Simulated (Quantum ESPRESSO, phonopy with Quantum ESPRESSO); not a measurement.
**AlP (F-43m): a volume series of phonon spectra**

Which modes of AlP drive its thermal expansion?

Experimental results on record:
- heat capacity C_P per formula unit 42 J/mol/K and bulk modulus 86 GPa near room temperature (given in “High-Throughput Prediction of Finite-Temperature Properties using the Quasi-Harmonic Approximation”, 2016, arXiv:1603.06924)

Calculated with Quantum ESPRESSO 7.5; DFT PBE+D3(BJ), scalar-relativistic, plane waves, GBRV ultrasoft pseudopotentials.

Report form: the programs' logs are mostly left out.

The database entry behind the starting cell differs from later determinations by our own check (0.1 to 0.3 % short, probably kX units), so it need not match the best structure at ambient conditions.

## (1) Starting point

Symmetry: F-43m, No. 216, cubic system. The conventional cell has a = 5.451 Å, b = 5.451 Å, c = 5.451 Å, α = 90.00°, β = 90.00°, γ = 90.00°. Nearest to Al lie 4 P at 2.36 Å. P has 4 Al at 2.36 Å nearest. Farther neighbours are not listed.

## (2) A first coarse run

Before spending time, one coarse run tells the gap and the pressure of the starting cell.

probe.in reads:

```
 &control
    calculation='scf',
    prefix='x',
    outdir='./tmp',
    pseudo_dir='./pseudo',
    tprnfor=.true.,
    tstress=.true.,
    verbosity='high',
 /
 &system
    ibrav=0,
    nat=2,
    ntyp=2,
    ecutwfc=40.0,
    ecutrho=240.0,
    occupations='smearing',
    smearing='gaussian',
    degauss=0.01,
    vdw_corr='grimme-d3',
    dftd3_version=4,
    dftd3_threebody=.false.,
 /
 &electrons
    conv_thr=1.0d-07,
    mixing_beta=0.7,
    electron_maxstep=100,
 /
ATOMIC_SPECIES
 Al     26.9815  Al.upf
 P      30.9738  P.upf
CELL_PARAMETERS angstrom
     0.000000000    2.725500000    2.725500000
     2.725500000    0.000000000    2.725500000
     2.725500000    2.725500000    0.000000000
ATOMIC_POSITIONS crystal
 Al     0.000000000   0.000000000   0.000000000
 P      0.250000000   0.250000000   0.250000000
K_POINTS automatic
 6 6 6 0 0 0
```

Run with:

```sh
$ OMP_NUM_THREADS=1 mpirun -n 4 pw.x -nk 4 -in probe.in > probe.out
```

Elapsed: 1.6 s, on 4 MPI ranks of Arm Neoverse V2, shared host.

Numbers from this step:

```yaml
volume_per_atom: 20.25 Å³
pressure: -0.02600 GPa
gap_on_the_k_mesh: 1.569 eV
```

The start is under -0.026 GPa at this level and looks like an insulator or semiconductor on this mesh.

## (3) Relaxation

Phonons are second derivatives about a minimum, so cell and atoms are relaxed first, inside the symmetry of the start.

relax.in reads:

```
 &control
    calculation='vc-relax',
    prefix='x',
    outdir='./tmp',
    pseudo_dir='./pseudo',
    tprnfor=.true.,
    tstress=.true.,
    forc_conv_thr=2.0d-05,
    etot_conv_thr=1.0d-07,
    nstep=40,
 /
 &system
    ibrav=0,
    nat=2,
    ntyp=2,
    ecutwfc=40.0,
    ecutrho=240.0,
    occupations='fixed',
    nbnd=6,
    vdw_corr='grimme-d3',
    dftd3_version=4,
    dftd3_threebody=.false.,
 /
 &electrons
    conv_thr=1.0d-11,
    mixing_beta=0.7,
    electron_maxstep=100,
 /
 &ions
 /
 &cell
    press_conv_thr=0.1,
 /
ATOMIC_SPECIES
 Al     26.9815  Al.upf
 P      30.9738  P.upf
CELL_PARAMETERS angstrom
     0.000000000    2.725500000    2.725500000
     2.725500000    0.000000000    2.725500000
     2.725500000    2.725500000    0.000000000
ATOMIC_POSITIONS crystal
 Al     0.000000000   0.000000000   0.000000000
 P      0.250000000   0.250000000   0.250000000
K_POINTS automatic
 8 8 8 0 0 0
```

Run with:

```sh
$ OMP_NUM_THREADS=1 mpirun -n 4 pw.x -nk 4 -in relax.in > relax.out
```

Wall time 6 s (4 MPI ranks); 24 s of CPU time.

Little changed from the start: no atom moved by 0.005 Å and no cell edge by 0.1 %.

This step gave:

```yaml
volume_per_atom: 20.23 Å³
pressure: 0 GPa
gap_on_the_k_mesh: 1.571 eV
```

After the last step pw.x solved the final cell once more on a basis chosen for it, which moves the energy without moving the atoms.

## (4) Self-consistent run

A tight ground state at this cell gives the energy and pressure of this member.

scf.in reads:

```
 &control
    calculation='scf',
    prefix='x',
    outdir='./tmp',
    pseudo_dir='./pseudo',
    tprnfor=.true.,
    tstress=.true.,
 /
 &system
    ibrav=0,
    nat=2,
    ntyp=2,
    ecutwfc=40.0,
    ecutrho=240.0,
    occupations='fixed',
    nbnd=6,
    vdw_corr='grimme-d3',
    dftd3_version=4,
    dftd3_threebody=.false.,
 /
 &electrons
    conv_thr=1.0d-12,
    mixing_beta=0.7,
    electron_maxstep=100,
 /
ATOMIC_SPECIES
 Al     26.9815  Al.upf
 P      30.9738  P.upf
CELL_PARAMETERS angstrom
     0.000000000    2.724910646    2.724910646
     2.724910646    0.000000000    2.724910646
     2.724910646    2.724910646    0.000000000
ATOMIC_POSITIONS crystal
 Al     0.000000000   0.000000000   0.000000000
 P      0.250000000   0.250000000   0.250000000
K_POINTS automatic
 8 8 8 0 0 0
```

Run with:

```sh
$ OMP_NUM_THREADS=1 mpirun -n 4 pw.x -nk 4 -in scf.in > scf.out
```

It took 2.3 s on 4 MPI ranks; 9.1 s of CPU time.

On a basis chosen for the relaxed cell the pressure is 0 GPa, small enough for phonons.

## (5) Ph1.000 field d3hess

d3hess.in reads:

```
 &input
    prefix='x',
    outdir='./tmp',
    step=0.001,
 /
```

Run with:

```sh
$ d3hess.x -in d3hess.in > d3hess.out
```

Elapsed: 1.5 s, on 1 thread.

## (6) Zone-centre response

In a polar crystal the Born charges and ε∞ give the long-range dipole term that a finite supercell misses.

ph.in reads:

```
phonons
 &inputph
    prefix='x',
    outdir='./tmp',
    fildyn='x.dyn',
    tr2_ph=1.0d-18,
    epsil=.true.,
 /
0.000000000 0.000000000 0.000000000
```

scf.in is that of step 4.

Run with:

```sh
$ OMP_NUM_THREADS=1 mpirun -n 4 ph.x -nk 4 -in ph.in > ph.out
```

The job ended after 24 s (4 MPI ranks).

This step gave:

* Γ frequencies: -4.27, -4.27, -4.27, 442.7, 442.7, 442.7 cm⁻¹ (negative: imaginary)
* Γ symmetry: T_2 G_15 P_4 I+R, T_2 G_15 P_4 I+R, T_2 G_15 P_4 I+R, T_2 G_15 P_4 I+R, T_2 G_15 P_4 I+R, T_2 G_15 P_4 I+R

ε∞:

```
8.32 0.00 0.00
0.00 8.32 0.00
0.00 0.00 8.32
```

Born charge (rows field, columns displacement), before the sum rule (e), principal values of the symmetric part by kind of site:

```
atom  atoms with these values    low  middle   high   mean
 Al1                        1   2.22    2.22   2.22   2.22
  P2                        1  -2.26   -2.26  -2.26  -2.26
```

In full for P2:

```
-2.26  0.00  0.00
 0.00 -2.26  0.00
 0.00  0.00 -2.26
```

The Born charges sum to zero within 0.044 e; the rest is removed before use. Acoustic frequencies in this log differ from zero by the error of the sum rule, which ph.x does not impose.

## (7) Forces on a displaced cell

One atom (for the harmonic constants) or a pair of atoms (for the cubic ones) is moved by a few hundredths of an ångström; the forces on all atoms give a column of force constants. The threshold is tight because the forces are small.

System of this step: AlP. The cell holds 54 atoms: 27 Al and 27 P. Its edges and angles: a = 11.561 Å, b = 11.561 Å, c = 11.561 Å, α = 60.0°, β = 60.0°, γ = 60.0°. It derives from AlP, repeated 3×3×3.

disp-00001.in reads:

```
 &control
    calculation='scf',
    prefix='x',
    outdir='./tmp',
    pseudo_dir='./pseudo',
    tprnfor=.true.,
    disk_io='none',
 /
 &system
    ibrav=0,
    nat=54,
    ntyp=2,
    ecutwfc=40.0,
    ecutrho=240.0,
    occupations='fixed',
    nbnd=110,
    vdw_corr='grimme-d3',
    dftd3_version=4,
    dftd3_threebody=.false.,
 /
 &electrons
    conv_thr=1.0d-11,
    mixing_beta=0.7,
    electron_maxstep=100,
 /
ATOMIC_SPECIES
 Al     26.9815  Al.upf
 P      30.9738  P.upf
CELL_PARAMETERS angstrom
     0.000000000    8.174731938    8.174731938
     8.174731938    0.000000000    8.174731938
     8.174731938    8.174731938    0.000000000
ATOMIC_POSITIONS crystal
 Al     0.001729982   0.000000000   0.000000000
 Al     0.333333333   0.000000000   0.000000000
 Al     0.666666667   0.000000000   0.000000000
 Al     0.000000000   0.333333333   0.000000000
 Al     0.333333333   0.333333333   0.000000000
 Al     0.666666667   0.333333333   0.000000000
 Al     0.000000000   0.666666667   0.000000000
 Al     0.333333333   0.666666667   0.000000000
[... 42 atom lines left out ...]
 P      0.750000000   0.416666667   0.750000000
 P      0.083333333   0.750000000   0.750000000
 P      0.416666667   0.750000000   0.750000000
 P      0.750000000   0.750000000   0.750000000
K_POINTS automatic
 2 2 2 0 0 0
```

Run with:

```sh
$ OMP_NUM_THREADS=1 mpirun -n 2 pw.x -nk 2 -in disp-00001.in > disp-00001.out
```

Wall time 16 min (2 MPI ranks).

Numbers from this step:

* gap on the k-mesh: 1.566 eV

Force (size) by element, in eV/Å:

| element | atoms | mean | spread (r.m.s.) | least | largest |
| --- | --- | --- | --- | --- | --- |
| Al | 27 | 0.015 | 0.042 | 0.000 | 0.227 |
| P | 27 | 0.011 | 0.028 | 0.000 | 0.112 |

The atoms with the largest values:

```
atom       x, y, z (Å)            force (eV/Å)
 Al1  0.00, 0.01, 0.01  -0.006, -0.160, -0.160
 P28  1.36, 1.36, 1.36     0.058, 0.068, 0.068
 P30  1.36, 6.81, 6.81    -0.053, 0.064, 0.064
 Al4  2.72, 0.00, 2.72    0.008, -0.012, 0.007
Al10  2.72, 2.72, 0.00    0.008, 0.007, -0.012
 Al6  2.72, 5.45, 8.17   -0.008, 0.007, -0.012
Al12  2.72, 8.17, 5.45   -0.008, -0.012, 0.007
 Al2  0.00, 2.72, 2.72    -0.005, 0.011, 0.011
```

At this level the gap is 1.57 eV on the k-mesh of the self-consistent run, which can miss the band edges.

## (8) Forces on a displaced cell

disp-00002.in, as its differences from disp-00001.in of step 7:

```diff
@@ -33,3 +33,3 @@
 ATOMIC_POSITIONS crystal
- Al     0.001729982   0.000000000   0.000000000
+ Al     0.000000000   0.000000000   0.000000000
  Al     0.333333333   0.000000000   0.000000000
@@ -60,3 +60,3 @@
  Al     0.666666667   0.666666667   0.666666667
- P      0.083333333   0.083333333   0.083333333
+ P      0.085063315   0.083333333   0.083333333
  P      0.416666667   0.083333333   0.083333333
```

Run with:

```sh
$ OMP_NUM_THREADS=1 mpirun -n 2 pw.x -nk 2 -in disp-00002.in > disp-00002.out
```

It took 16 min on 2 MPI ranks; 32 min of CPU time.

## (9) Lattice dynamics at this volume, V/V0 1

This step: DFT PBE+D3(BJ), scalar-relativistic, plane waves, GBRV ultrasoft pseudopotentials (phonopy with Quantum ESPRESSO 4.10.0 / 7.5).

It took 16 min on 4 threads.

Numbers from this step:

| Quantity | Value |
| --- | --- |
| point group | -43m |
| highest frequency | 496.9 cm⁻¹ |
| Debye temperature from the second moment | 620 K |
| lowest frequency on the path | 0 cm⁻¹ |
| zero-point energy | 0.1137 eV/cell |
| Γ frequencies | 0, 0, 0, 442.9, 442.9, 442.9 cm⁻¹ (negative: imaginary) |

Phonopy, LO-TO term from ph.x's tensors. Phonon branches along the path, in cm⁻¹:

```
    point  branch 1  branch 2  branch 3  branch 4  branch 5  branch 6
        Γ         0         0         0       443       443       497
  halfway       113       113       218       428       428       475
        X       142       142       365       410       412       412
  halfway       142       158       355       395       413       425
        U       140       189       335       378       416       438
jump to K       140       189       335       378       416       438
  halfway        91       142       227       434       437       452
        Γ         0         0         0       443       443       497
  halfway        80        80       214       436       436       469
        L       107       107       339       405       428       428
  halfway       132       173       322       386       424       437
        W       173       174       332       371       427       428
  halfway       157       158       348       387       421       424
        X       142       142       365       410       412       412
```

Harmonic. Thermo, by row:

```csv
T (K),F_vib (meV/atom),S (J/mol-atom/K),C_V (J/mol-atom/K)
0,56.85,0,0
50,56.69,1.186,3.039
100,55.15,4.962,8.385
150,51.46,9.295,13.14
200,45.52,13.59,16.62
250,37.44,17.56,18.94
300,27.39,21.16,20.47
350,15.57,24.4,21.5
400,2.16,27.32,22.23
450,-12.7,29.97,22.75
500,-28.86,32.39,23.14
550,-46.23,34.61,23.44
600,-64.7,36.66,23.67
650,-84.2,38.56,23.85
700,-104.6,40.33,23.99
750,-126,41.99,24.11
800,-148.1,43.55,24.21
850,-171.1,45.02,24.29
900,-194.8,46.41,24.36
950,-219.2,47.73,24.42
1000,-244.2,48.98,24.47
```

Phonopy on the run's constants, 17x17x17 mesh, Gaussian sigma 3.8 cm⁻¹. Modes against wavenumber; read off at these points; values in 1/cm⁻¹/cell:

```
wavenumber (cm⁻¹)       Al        P
            -10.0        0        0
              0.0   3.0e-5   3.0e-5
             10.0        0        0
             20.0   1.5e-4   1.7e-4
             30.0   2.4e-4   2.8e-4
             40.0   3.0e-4   3.3e-4
             50.0   8.7e-4  0.00100
             60.0  0.00103  0.00119
             70.0  0.00146  0.00166
             80.0  0.00235  0.00267
             90.0  0.00375  0.00422
            100.0  0.00528  0.00583
            110.0  0.00895  0.00963
            120.0   0.0101   0.0106
            130.0   0.0134   0.0136
            140.0   0.0152   0.0143
            150.0   0.0111   0.0102
            160.0  0.00770  0.00707
            170.0  0.00810  0.00721
            180.0  0.00792  0.00676
            190.0  0.00617  0.00532
            200.0  0.00178  0.00178
            210.0   5.4e-4   7.4e-4
            220.0  0.00111  0.00149
            230.0   9.8e-4  0.00135
            240.0  0.00117  0.00162
            250.0  0.00134  0.00190
            260.0  0.00135  0.00195
            270.0  0.00194  0.00285
            280.0  0.00230  0.00351
            290.0  0.00263  0.00426
            300.0  0.00289  0.00499
            310.0  0.00409  0.00817
            320.0  0.00521   0.0132
            330.0  0.00255  0.00934
            340.0   7.1e-4  0.00398
            350.0   1.8e-4  0.00172
            360.0   5.4e-5   7.1e-4
            370.0  0.00279   4.9e-4
            380.0   0.0102  0.00283
            390.0   0.0113  0.00467
            400.0  0.00994  0.00531
            410.0  0.00847  0.00681
            420.0   0.0289   0.0282
            430.0   0.0450   0.0425
            433.9   0.0488   0.0470
            440.0   0.0324   0.0315
            450.0  0.00498  0.00360
            460.0  0.00393  0.00276
            470.0  0.00321  0.00236
            480.0  0.00248  0.00192
            490.0  0.00158  0.00129
            500.0   1.9e-4   1.6e-4
            510.0        0        0
```

No LO-TO term. The modes at Γ (shares of kinetic energy by element, %):

```
mode  frequency (cm⁻¹)  symmetry  Al %  P %
   1               0.0        T2    47   53
   2               0.0        T2    47   53
   3               0.0        T2    47   53
   4             442.9        T2    53   47
   5             442.9        T2    53   47
   6             442.9        T2    53   47
```

Displacements in mode 5 (442.9 cm⁻¹), the largest set to 1:
```
Al1  0.00  1.00  0.30
P2   0.00 -0.87 -0.26
```

No mode is imaginary beyond numerical noise along the path.

The time given is that of the 2 pw.x runs on displaced cells behind this step, not all of which are shown.

## (10) Ground state at this cell, V/V0 1.015

This step: DFT PBE+D3(BJ), scalar-relativistic, plane waves, GBRV ultrasoft pseudopotentials (Quantum ESPRESSO 7.5).

System of this step: AlP. The structure is cubic, space group F-43m (No. 216). Conventional cell: a = 5.477 Å, b = 5.477 Å, c = 5.477 Å, α = 90.00°, β = 90.00°, γ = 90.00°. Nearest to Al lie 4 P at 2.37 Å. Nearest to P lie 4 Al at 2.37 Å. Farther neighbours are not listed.

Edit scf.in of step 6 so:

```diff
@@ -29,5 +29,5 @@
 CELL_PARAMETERS angstrom
-     0.000000000    2.724910646    2.724910646
-     2.724910646    0.000000000    2.724910646
-     2.724910646    2.724910646    0.000000000
+     0.000000000    2.738467639    2.738467639
+     2.738467639    0.000000000    2.738467639
+     2.738467639    2.738467639    0.000000000
 ATOMIC_POSITIONS crystal
```

Run with:

```sh
$ OMP_NUM_THREADS=1 mpirun -n 4 pw.x -nk 4 -in scf.in > scf.out
```

Run time: 2.5 s. Hardware: 4 MPI ranks; 9.8 s of CPU time.

At this level the gap is 1.60 eV on the k-mesh of the self-consistent run, which can miss the band edges.

## (11) Ph1.015 field d3hess

d3hess.in is that of step 5.

Run with:

```sh
$ d3hess.x -in d3hess.in > d3hess.out
```

Run time: 1.5 s. Hardware: 1 thread.

## (12) Zone-centre response

ph.in is that of step 6.

scf.in is that of step 10.

Run with:

```sh
$ OMP_NUM_THREADS=1 mpirun -n 4 ph.x -nk 4 -in ph.in > ph.out
```

Elapsed: 25 s, on 4 MPI ranks.

The Born charges sum to zero within 0.044 e; the rest is removed before use. Acoustic frequencies in this log differ from zero by the error of the sum rule, which ph.x does not impose.

## (13) A displaced supercell

System of this step: AlP. The cell holds 54 atoms: 27 Al and 27 P. Cell: a = 11.618 Å, b = 11.618 Å, c = 11.618 Å, α = 60.0°, β = 60.0°, γ = 60.0°. It derives from AlP, repeated 3×3×3.

Edit disp-00001.in of step 7 so:

```diff
@@ -29,7 +29,7 @@
 CELL_PARAMETERS angstrom
-     0.000000000    8.174731938    8.174731938
-     8.174731938    0.000000000    8.174731938
-     8.174731938    8.174731938    0.000000000
+     0.000000000    8.215402916    8.215402916
+     8.215402916    0.000000000    8.215402916
+     8.215402916    8.215402916    0.000000000
 ATOMIC_POSITIONS crystal
- Al     0.001729982   0.000000000   0.000000000
+ Al     0.001721417   0.000000000   0.000000000
  Al     0.333333333   0.000000000   0.000000000
```

Run with:

```sh
$ OMP_NUM_THREADS=1 mpirun -n 2 pw.x -nk 2 -in disp-00001.in > disp-00001.out
```

It took 16 min on 2 MPI ranks; 31 min of CPU time.

## (14) Phonons, V/V0 1.015

This step: DFT PBE+D3(BJ), scalar-relativistic, plane waves, GBRV ultrasoft pseudopotentials (phonopy with Quantum ESPRESSO 4.10.0 / 7.5).

It took 16 min on 4 threads.

No mode is imaginary beyond numerical noise along the path. The highest zone-centre mode (no LO–TO term) moved by -1.8 % for a volume change of +1.5 %.

The time given is that of the 2 pw.x runs on displaced cells behind this step, not all of which are shown.

## (15) Ground state at this cell, V/V0 0.985

This step: DFT PBE+D3(BJ), scalar-relativistic, plane waves, GBRV ultrasoft pseudopotentials (Quantum ESPRESSO 7.5).

System of this step: AlP. It takes space group F-43m (No. 216, cubic). Conventional cell: a = 5.422 Å, b = 5.422 Å, c = 5.422 Å, α = 90.00°, β = 90.00°, γ = 90.00°. Al has 4 P at 2.35 Å nearest. Nearest to P lie 4 Al at 2.35 Å. Farther neighbours are not listed.

Edit scf.in of step 12 so:

```diff
@@ -29,5 +29,5 @@
 CELL_PARAMETERS angstrom
-     0.000000000    2.738467639    2.738467639
-     2.738467639    0.000000000    2.738467639
-     2.738467639    2.738467639    0.000000000
+     0.000000000    2.711217397    2.711217397
+     2.711217397    0.000000000    2.711217397
+     2.711217397    2.711217397    0.000000000
 ATOMIC_POSITIONS crystal
```

Run with:

```sh
$ OMP_NUM_THREADS=1 mpirun -n 4 pw.x -nk 4 -in scf.in > scf.out
```

Elapsed: 2.4 s, on 4 MPI ranks.

The run ends at a pressure of 1.38 GPa.

## (16) Ph0.985 field d3hess

d3hess.in is that of step 11.

Run with:

```sh
$ d3hess.x -in d3hess.in > d3hess.out
```

It took 1.6 s on 1 thread.

## (17) Born charges and dielectric tensor

ph.in is that of step 12.

scf.in is that of step 15.

Run with:

```sh
$ OMP_NUM_THREADS=1 mpirun -n 4 ph.x -nk 4 -in ph.in > ph.out
```

Elapsed: 24 s, on 4 MPI ranks.

The Born charges sum to zero within 0.045 e; the rest is removed before use. Acoustic frequencies in this log differ from zero by the error of the sum rule, which ph.x does not impose.

## (18) A displaced supercell

System of this step: AlP. The cell holds 54 atoms: 27 Al and 27 P. Cell: a = 11.503 Å, b = 11.503 Å, c = 11.503 Å, α = 60.0°, β = 60.0°, γ = 60.0°. It derives from AlP, repeated 3×3×3.

Edit disp-00001.in of step 13 so:

```diff
@@ -29,7 +29,7 @@
 CELL_PARAMETERS angstrom
-     0.000000000    8.215402916    8.215402916
-     8.215402916    0.000000000    8.215402916
-     8.215402916    8.215402916    0.000000000
+     0.000000000    8.133652190    8.133652190
+     8.133652190    0.000000000    8.133652190
+     8.133652190    8.133652190    0.000000000
 ATOMIC_POSITIONS crystal
- Al     0.001721417   0.000000000   0.000000000
+ Al     0.001738719   0.000000000   0.000000000
  Al     0.333333333   0.000000000   0.000000000
```

Run with:

```sh
$ OMP_NUM_THREADS=1 mpirun -n 2 pw.x -nk 2 -in disp-00001.in > disp-00001.out
```

It took 16 min on 2 MPI ranks.

[end of part 1 of 3]

[Logs are printed without paths, hosts, clocks, repeated set-up lines and the standing remarks that a program may print on its own settings, such as how far it seeks lower states.]

[Hosts, paths, dates, database ids (printed as entryN), source tags and the programs' standing remarks are cut or masked in the printed files.]

[A step with changed settings may run another functional than the one named; its input shows which.]

[Pressures of single members of a volume series are the stress at the run's cutoff; with an incomplete basis they can lie off −dE/dV of the same runs, and they are not shown converged.]
